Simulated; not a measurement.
## Quasiparticle gap of NaNbO3 (R-3)

Aim: the quasiparticle gap of NaNbO3 (R-3), starting from LDA.

Program: an electronic-structure code. Level of theory: LDA, then G0W0 on it, plane waves, PAW. Results are calculated unless marked as measured.

Most raw output is cut from this account.

In doubt: masses and optical values from hybrid runs of this build are listed as unsure (in some of the runs), which bears on the screening that GW takes from such a start.

**1. The structure**

The structure is trigonal, space group R-3 (No. 148). The conventional cell has a = 5.335 Å, b = 5.335 Å, c = 15.611 Å, α = 90.00°, β = 90.00°, γ = 120.00°. Na has 6 O at 2.37 to 2.46 Å nearest. Nearest to Nb lie 6 O at 1.89 to 2.11 Å. Nearest to O lie 2 Nb at 1.89 to 2.11 Å and 2 Na at 2.37 to 2.46 Å. Farther neighbours and most contacts between anions are not listed.

Geometry: measured cell, ions relaxed with LDA. The runs that relaxed it are not among those shown. The default PAW set here is soft_2. Its files were made with PBE.

**2. Bands along the symmetry lines**

Levels along a band path and on the mesh show where this functional puts the band edges.

This step: DFT, LDA, plane waves, PAW.

Input file input.yaml:

```yaml
crystal:
  lattice:
    - [2.6675, 1.5400818431, 5.2036666667]
    - [-2.6675, 1.5400818431, 5.2036666667]
    - [0.0, -3.0801636861, 5.2036666667]
  atoms:
    - { symbol: Na, position: [0.3582440726, 0.3582440726, 0.3582440726] }
    - { symbol: Na, position: [0.6417559274, 0.6417559274, 0.6417559274] }
    - { symbol: Nb, position: [0.149572231, 0.149572231, 0.149572231] }
    - { symbol: Nb, position: [0.850427769, 0.850427769, 0.850427769] }
    - { symbol: O, position: [0.5598637174, 0.9713129731, 0.1832226027] }
    - { symbol: O, position: [0.1832226027, 0.5598637174, 0.9713129731] }
    - { symbol: O, position: [0.9713129731, 0.1832226027, 0.5598637174] }
    - { symbol: O, position: [0.4401362826, 0.0286870269, 0.8167773973] }
    - { symbol: O, position: [0.8167773973, 0.4401362826, 0.0286870269] }
    - { symbol: O, position: [0.0286870269, 0.8167773973, 0.4401362826] }
kpoints:
  mp_grid: { grid: [6, 6, 6] }
  band_path:
    path:
      - [[0.0, 0.0, 0.0], [-0.5, -0.5, -0.5], [-0.2250619, -0.7749381, -0.5]]
      - [[0.2250619, -0.5, -0.2250619], [0.0, -0.5, 0.0], [0.0, 0.0, 0.0], [0.36253095, -0.36253095, 0.0]]
      - [[0.0, -0.63746905, -0.36253095], [0.0, -0.5, -0.5], [0.0, 0.0, 0.0]]
    npoints: 10
hamiltonian:
  xc: lda
scf:
  occupations: { method: fermi_dirac, width: 0.02 }
  n_extra_bands: 7
output:
  eigenvalues: true
  write_density: true
  write_potential: true
  elf: true
  volumetric_format: npy
```

Started as:

```console
$ dft run input.yaml --threads 3 --pin off --max-ram 92160MiB --backend cuda --events-out ev --progress --plain --runs-dir out --devices 1 --max-vram 13GiB
```

Run time: 7 s. Hardware: 1 × NVIDIA H100 80GB HBM3 (shared by 6 runs) with 3 threads of AMD EPYC 7R13 (Zen 3), shared host; peak memory 1 GiB; 8.8 s of CPU time.

Numbers from this step:

| Item | Value |
| --- | --- |
| filled bands | 40 |
| gap | 4.113 eV |
| valence top at | k = (0.167, -0.500, -0.500) |
| conduction bottom at | F |
| least direct gap | 4.129 eV |

Over mesh and path the gap is 4.113 eV, from k = (0.167, -0.500, -0.500) to k = (0.000, -0.500, -0.500). The least direct gap found is 4.129 eV, at k = (0.000, -0.500, -0.500).

The electronic bands at the labelled points (eV, zero at the top of the highest nominally filled band):

| point | band 37 | band 38 | band 39 | band 40 | band 41 | band 42 | band 43 | band 44 |
| --- | --- | --- | --- | --- | --- | --- | --- | --- |
| Γ | -0.41 | -0.16 | -0.16 | -0.10 | 4.63 | 4.64 | 5.02 | 5.02 |
| halfway | -0.42 | -0.13 | -0.12 | -0.12 | 4.47 | 4.84 | 5.01 | 5.01 |
| T | -0.39 | -0.12 | -0.12 | -0.12 | 4.43 | 4.91 | 5.02 | 5.02 |
| halfway | -0.44 | -0.24 | -0.18 | -0.08 | 4.44 | 4.59 | 4.78 | 5.06 |
| H2 | -0.47 | -0.34 | -0.23 | -0.09 | 4.32 | 4.40 | 4.60 | 5.18 |
| jump to H0 | -0.47 | -0.34 | -0.23 | -0.09 | 4.32 | 4.40 | 4.60 | 5.18 |
| halfway | -0.50 | -0.33 | -0.19 | -0.04 | 4.30 | 4.44 | 4.48 | 5.12 |
| L | -0.39 | -0.29 | -0.15 | -0.02 | 4.18 | 4.45 | 4.62 | 4.93 |
| halfway | -0.42 | -0.31 | -0.13 | -0.07 | 4.37 | 4.49 | 4.80 | 4.95 |
| Γ | -0.41 | -0.16 | -0.16 | -0.10 | 4.63 | 4.64 | 5.02 | 5.02 |
| halfway | -0.40 | -0.30 | -0.15 | -0.10 | 4.29 | 4.52 | 4.59 | 5.10 |
| S0 | -0.55 | -0.33 | -0.16 | -0.10 | 4.31 | 4.41 | 4.56 | 5.22 |
| jump to S2 | -0.55 | -0.33 | -0.16 | -0.10 | 4.31 | 4.41 | 4.56 | 5.22 |
| halfway | -0.41 | -0.34 | -0.09 | -0.07 | 4.18 | 4.48 | 4.68 | 5.09 |
| F | -0.40 | -0.30 | -0.08 | -0.02 | 4.11 | 4.54 | 4.73 | 5.00 |
| halfway | -0.55 | -0.26 | -0.14 | -0.05 | 4.29 | 4.62 | 4.79 | 4.97 |
| Γ | -0.41 | -0.16 | -0.16 | -0.10 | 4.63 | 4.64 | 5.02 | 5.02 |

Valence density in the ac plane of the conventional cell at fractional y = 0.012, with atoms of Na and Nb and O within 0.2 Å of it. It is the smooth field of the valence electrons, not physical close to the nuclei.

Values in e/Å³, 24 rows by 15 columns, each cell a mean:
```
 0  0  0  0  0  0  0  0  0  0  0  0  0  0  0
 0  0  0  0  0  0  0  0  0  1  2  2  1  0  0
 3  2  1  0  0  0  0  0  1  2  3  3  1  1  2
 5  4  2  0  0  0  0  0  0  0  1  1  1  3  5
 3  2  1  1  1  1  0  0  0  0  0  0  0  1  2
 0  0  1  2  5  3  1  0  0  0  0  0  0  0  0
 0  0  0  1  2  1  0  0  0  0  0  0  0  0  0
 3  1  0  0  0  0  0  0  0  0  0  0  0  0  2
15  6  1  0  0  0  0  0  0  0  0  0  0  2 10
 2  1  0  0  0  0  0  1  3  4  2  1  0  0  2
 0  0  0  0  0  0  0  1  4  6  3  1  0  0  0
 0  0  0  0  0  0  0  0  1  1  1  0  0  0  0
 0  0  0  0  0  1  2  1  0  0  0  0  0  0  0
 0  0  0  0  2  5  6  3  1  0  0  0  0  0  0
 6  2  0  0  1  2  2  1  0  0  0  0  0  1  4
14  6  1  0  0  0  0  0  0  0  0  0  0  1  9
 1  0  0  0  0  0  0  0  0  0  0  0  0  0  1
 0  0  0  0  0  0  0  0  0  1  3  3  1  0  0
 0  0  0  0  0  0  0  0  1  2  5  4  2  1  0
 4  3  1  0  0  0  0  0  0  0  1  1  1  2  3
 5  4  2  1  1  1  1  0  0  0  0  0  1  2  5
 2  1  1  2  5  5  2  0  0  0  0  0  0  1  1
 0  0  0  1  2  2  1  0  0  0  0  0  0  0  0
 0  0  0  0  0  0  0  0  0  0  0  0  0  0  0
```
Columns run along a (5.3 Å), rows up along c (15.6 Å), edges of the conventional cell, whose origin can differ from the input's. Atoms in or near the plane, at fractional coordinates: Na at (0.00, 0.64), Na at (0.00, 0.36), Nb at (0.00, 0.85), Nb at (0.00, 0.15), O at (0.39, 0.43), O at (0.73, 0.24), O at (0.61, 0.57).

Electrostatic potential energy in the ac plane of the conventional cell at fractional y = 0.012, with atoms of Na and Nb and O within 0.2 Å of it. With pseudopotentials it is smooth inside the atoms' cores, unlike the true potential.

Ten even steps from '0' (-56 eV) to '9' (12 eV), each cell a mean:
```
999999999999999
889999999767998
236899999645752
004899999998720
247878999999863
898534899999998
999877999999999
579999999999986
038999999999961
679999985469987
999999973248999
999999998899999
999997789999999
999973249999999
468997689999985
038999999999971
789999999999998
999999999755899
789999999633688
126899999988741
004778999999720
457633699999874
999877899999999
999999999999999
```
Columns run along a (5.3 Å; values clipped at the 3rd and 97th percentile), rows up along c (15.6 Å), edges of the conventional cell, whose origin can differ from the input's. Atoms in or near the plane, at fractional coordinates: Na at (0.00, 0.64), Na at (0.00, 0.36), Nb at (0.00, 0.85), Nb at (0.00, 0.15), O at (0.39, 0.43), O at (0.73, 0.24), O at (0.61, 0.57).

**3. The quasiparticle correction**

G0W0 replaces the xc potential by a self-energy built once from the orbitals of the start. Levels are corrected in the window of bands that the input names, at points of the mesh.

This step: G0W0 on LDA, plane waves, PAW.

input.yaml, the sections that differ from step 2:

```yaml
kpoints:
  mp_grid: { grid: [4, 4, 4] }
scf:
  occupations: { method: fixed }
gw:
  n_empty_bands: 703
  ecut_chi: 180.0
  qp_bands: [v3, c3]
  qp_kpoints: band_edges
  screening: { model: contour_deformation }
# crystal, hamiltonian: as in step 2
# output: removed
```

It took 54 s on 1 × NVIDIA H100 80GB HBM3 (shared by 6 runs) with 3 threads; peak memory 2.5 GiB; 1.7 min of CPU time.

This step gave:

- bands summed: 743
- RPA ε∞ on this mesh (eigenvalues): 2.832, 4.402, 4.402
- plane waves in the screening matrix: 713
- q-points in the mesh: 64
- G0W0 gap over the corrected points: 6.145 eV
- k of the valence top: 0, -0.5, -0.5
- k of the conduction bottom: 0, -0.5, -0.5
- starting gap on the mesh: 4.129 eV
- Z at the valence top: 0.7379
- Z at the conduction bottom: 0.7783
- least direct G0W0 gap over the corrected points: 6.145 eV

Over all 14 irreducible mesh points the G0W0 gap is 6.145 eV, direct, at k = (0.000, -0.500, -0.500). The LDA gap of this run on the mesh is 4.129 eV. The two states that bound the G0W0 gap lie that far apart at the start, so the correction of the gap is 6.145 − 4.129 = +2.016 eV. The start of this run differs from the step before in mesh (6×6×6 and 4×4×4).

Labels follow the order of the start: v1 is the top filled band, c1 the lowest empty one; levels that stay degenerate share a row, the window can cut a multiplet, doubted levels are not marked in this list, bands outside the window were not corrected, and the list may be a part of the corrected levels. The levels before and after the correction (eV, zero at the valence-band top of each column):

|  | conduction bottom | valence top |
| --- | --- | --- |
| Kohn-Sham | 4.13 | 0.00 |
| G0W0 | 6.15 | 0.00 |

|  | level | occupation | energy (eV) |
| --- | --- | --- | --- |
| Kohn-Sham | (0 -0.5 -0.5) v3 | 2 | -0.289 |
| Kohn-Sham | (0 -0.5 -0.5) v2 | 2 | -0.059 |
| Kohn-Sham | (0 -0.5 -0.5) v1 | 2 | 0.000 |
| Kohn-Sham | (0 -0.5 -0.5) c1 | 0 | 4.129 |
| Kohn-Sham | (0 -0.5 -0.5) c2 | 0 | 4.552 |
| Kohn-Sham | (0 -0.5 -0.5) c3 | 0 | 4.745 |
| G0W0 | (0 -0.5 -0.5) v3 | 2 | -0.316 |
| G0W0 | (0 -0.5 -0.5) v2 | 2 | -0.083 |
| G0W0 | (0 -0.5 -0.5) v1 | 2 | 0.000 |
| G0W0 | (0 -0.5 -0.5) c1 | 0 | 6.145 |
| G0W0 | (0 -0.5 -0.5) c2 | 0 | 6.564 |
| G0W0 | (0 -0.5 -0.5) c3 | 0 | 6.752 |

The parts of the quasiparticle energy for the two states that bound the G0W0 gap, in eV on the run's own scale (QP = start + Σx + Σc − Vxc, with Σc at the quasiparticle energy):

| edge | k | band | start | Σx | Σc | Vxc | Z | QP |
| --- | --- | --- | --- | --- | --- | --- | --- | --- |
| valence top | (0.000, -0.500, -0.500) | 40 | 5.516 | −25.830 | 4.167 | −20.977 | 0.738 | 4.830 |
| conduction bottom | (0.000, -0.500, -0.500) | 41 | 9.645 | −13.658 | −5.070 | −20.058 | 0.778 | 10.975 |

**4. Spin-orbit coupling in LDA**

This run has two-component orbitals with spin-orbit coupling.

This step: DFT, LDA with spin-orbit coupling, plane waves, PAW.

input.yaml, the sections that differ from step 3:

```yaml
kpoints:
  mp_grid: { grid: [6, 6, 6] }
  band_path:
    path:
      - [0.0, 0.0, 0.0]
      - [-0.5, -0.5, -0.5]
      - [-0.2250619, -0.7749381, -0.5]
      - [0.2250619, -0.5, -0.2250619]
      - [0.0, -0.5, 0.0]
      - [0.36253095, -0.36253095, 0.0]
      - [0.0, -0.63746905, -0.36253095]
      - [0.0, -0.5, -0.5]
      - [0.1666666667, -0.5, -0.5]
    npoints: 1
scf:
  occupations: { method: fixed }
  n_extra_bands: 14
magnetization:
  noncollinear: true
  spin_orbit: true
output:
  eigenvalues: true
# crystal, hamiltonian: as in step 3
# gw: removed
```

Run time: 7.8 s. Hardware: 1 × NVIDIA H100 80GB HBM3 (shared by 6 runs) with 3 threads; peak memory 1 GiB; 12 s of CPU time.

Numbers from this step:

```yaml
gap: 4.111 eV
valence_top_at: k = (0.167, -0.500, -0.500)
conduction_bottom_at: F
least_direct_gap: 4.127 eV
```

Over mesh and listed points the gap is 4.111 eV, from k = (0.167, -0.500, -0.500) to k = (0.000, -0.500, -0.500). The least direct gap found is 4.127 eV, at k = (0.000, -0.500, -0.500). LDA+SOC against LDA: 4.111 − 4.113 = −0.002 eV, with the same mesh, set of files (read in its fully relativistic form for the spin-orbit run) and cutoff, and both edges at the same k points. The spin-orbit run sees mesh and listed points alone, so its gap is an upper bound: the coupling can move an edge off these points, and the change over the zone, its sign included where it is small, is not known.

**5. The runs together**

Each gap is the least one over the points named; times are wall times on shared hosts, not benchmarks. A G0W0 time includes the run's own self-consistent start. Runs with listed points see these and the mesh alone, so an edge that moves elsewhere is missed. Rows marked * are further runs, not shown as steps, whose inputs differ from the G0W0 step on the same start in the columns given; solver thresholds can differ too.

| level | mesh | files, cutoff | bands summed, screening | points | gap (eV) | valence top | conduction bottom | least direct gap (eV) | time |
| --- | --- | --- | --- | --- | --- | --- | --- | --- | --- |
| LDA | 6×6×6 | soft_2 PAW, 420 eV | - | mesh and path | 4.113 | (0.167, -0.500, -0.500) | (0.000, -0.500, -0.500) | 4.129 | 7 s |
| LDA+SOC | 6×6×6 | soft_2 PAW, 420 eV | - | mesh and listed points | 4.111 | (0.167, -0.500, -0.500) | (0.000, -0.500, -0.500) | 4.127 | 7.8 s |
| G0W0@LDA* | 4×4×4 | soft_2 PAW, 420 eV | 155, 54 eV | all 14 irreducible mesh points | 6.219 | (0.000, -0.500, -0.500) | (0.000, -0.500, -0.500) | 6.219 | 11 s |
| G0W0@LDA* | 4×4×4 | soft_2 PAW, 420 eV | 366, 108 eV | all 14 irreducible mesh points | 6.094 | (0.000, -0.500, -0.500) | (0.000, -0.500, -0.500) | 6.094 | 30 s |
| G0W0@LDA | 4×4×4 | soft_2 PAW, 420 eV | 743, 180 eV | all 14 irreducible mesh points | 6.145 | (0.000, -0.500, -0.500) | (0.000, -0.500, -0.500) | 6.145 | 54 s |
| G0W0@LDA* | 2×2×2 | soft_2 PAW, 420 eV | 366, 108 eV | all 4 irreducible mesh points | 6.135 | (0.000, -0.500, -0.500) | (0.000, -0.500, -0.500) | 6.135 | 7 s |
| G0W0@LDA* | 4×4×4 | soft_2 PAW, 420 eV | 743, 180 eV, plasmon pole | all 14 irreducible mesh points | 6.209 | (0.000, -0.500, -0.500) | (0.000, -0.500, -0.500) | 6.209 | 2.6 min |

**6. What came out**

```
LDA gap over mesh and path                       : 4.113 eV, from k = (0.167, -0.500, -0.500) to k = (0.000, -0.500, -0.500)
G0W0@LDA gap over all 14 irreducible mesh points : 6.145 eV, direct, at k = (0.000, -0.500, -0.500)
LDA+SOC gap over mesh and listed points          : 4.111 eV
GW settings                                      : 4×4×4 mesh, 703 empty bands, screening to 180 eV
known limits                                     : finite bands, screening cutoff and k mesh; no spin-orbit coupling in G0W0
```

Over all 14 irreducible mesh points the G0W0 gap is 6.145 eV, direct, at k = (0.000, -0.500, -0.500). The LDA gap of this run on the mesh is 4.129 eV. The two states that bound the G0W0 gap lie that far apart at the start, so the correction of the gap is 6.145 − 4.129 = +2.016 eV. The valence state moves by 4.830 − 5.516 = −0.686 eV and the conduction state by 10.975 − 9.645 = +1.330 eV, on the run's own scale; with 155 bands the edge states move by −0.168 and +1.922 eV, so the split between the edges depends on the bands and cutoff. Over mesh and path, LDA puts the valence top at k = (0.167, -0.500, -0.500), where no G0W0 correction was computed. The G0W0 gap over the whole zone is therefore not known from this run; at its settings it can only be equal to or under the 6.145 eV found, and no correction is carried over from another point. For the start itself the gap is 4.113 eV over mesh and path and 4.129 eV on the mesh of the G0W0 run, in runs that differ in mesh (6×6×6 and 4×4×4). From 155 bands and 54 eV to 743 bands and 180 eV the gap moves by 6.145 − 6.219 = −0.074 eV (rung by rung 6.219, 6.094, 6.145 eV); bands and screening cutoff rise together, so their parts are not told apart. The gap turns back along the series (6.219, 6.094, 6.145 eV), so no line is drawn and the limit is not known. With the 2×2×2 mesh in place of the 4×4×4 mesh and all else as in the G0W0@LDA row with 366 bands, the gap differs by 6.135 − 6.094 = +0.041 eV, and that of the start by 4.123 − 4.129 = −0.006 eV. With the plasmon pole model in place of the contour deformation model and all else as in the G0W0@LDA row with 743 bands, the gap differs by 6.209 − 6.145 = +0.064 eV. G0W0 on other starts in this series, not shown as steps and not all at these settings: 6.660 eV on HSE06 (4×4×4, soft_2 PAW, 743 bands, 180 eV) and 6.906 eV on PBE0 (4×4×4, soft_2 PAW, 743 bands, 180 eV). LDA+SOC against LDA: 4.111 − 4.113 = −0.002 eV, with the same mesh, set of files (read in its fully relativistic form for the spin-orbit run) and cutoff, and both edges at the same k points. The spin-orbit run sees mesh and listed points alone, so its gap is an upper bound: the coupling can move an edge off these points, and the change over the zone, its sign included where it is small, is not known. What spin-orbit coupling does to the G0W0 levels was not computed, so no sum with the G0W0 gap is formed. The G0W0 runs are scalar-relativistic. G0W0@LDA runs of this series with other atomic data on the same mesh, not shown as steps, give 6.174 eV (hard PAW, 930 eV, 1082 bands, screening to 234 eV); where bands and cutoffs differ too, the part of the files is not isolated.

[Paths, hosts, dates, memory and timing lines, banners, echoed tables and standing remarks are left out of the program output.]

[Logs are printed without paths, hosts, clocks, repeated set-up lines and the standing remarks that a program may print on its own settings, such as how far it seeks lower states.]

[Runs of the session that timed out or met a known fault of the program may be left out.]

[Cells called generated may have been cut or substituted from an entry of the Crystallography Open Database or the Materials Project.]

[Hosts, paths, dates, database ids (printed as entryN), source tags and the programs' standing remarks are cut or masked in the printed files.]

[Where an RPA ε∞ is given, it is that of the G0W0 mesh and is not shown converged in it. Names of k-points follow the symmetry that the program found, which can be lower than the space group named. Band edges on a path are those of the sampled points; other points can move an edge, and change direct to indirect where valleys lie close.]

[Hybrid gaps are those of their k-mesh and are not shown converged in it.]
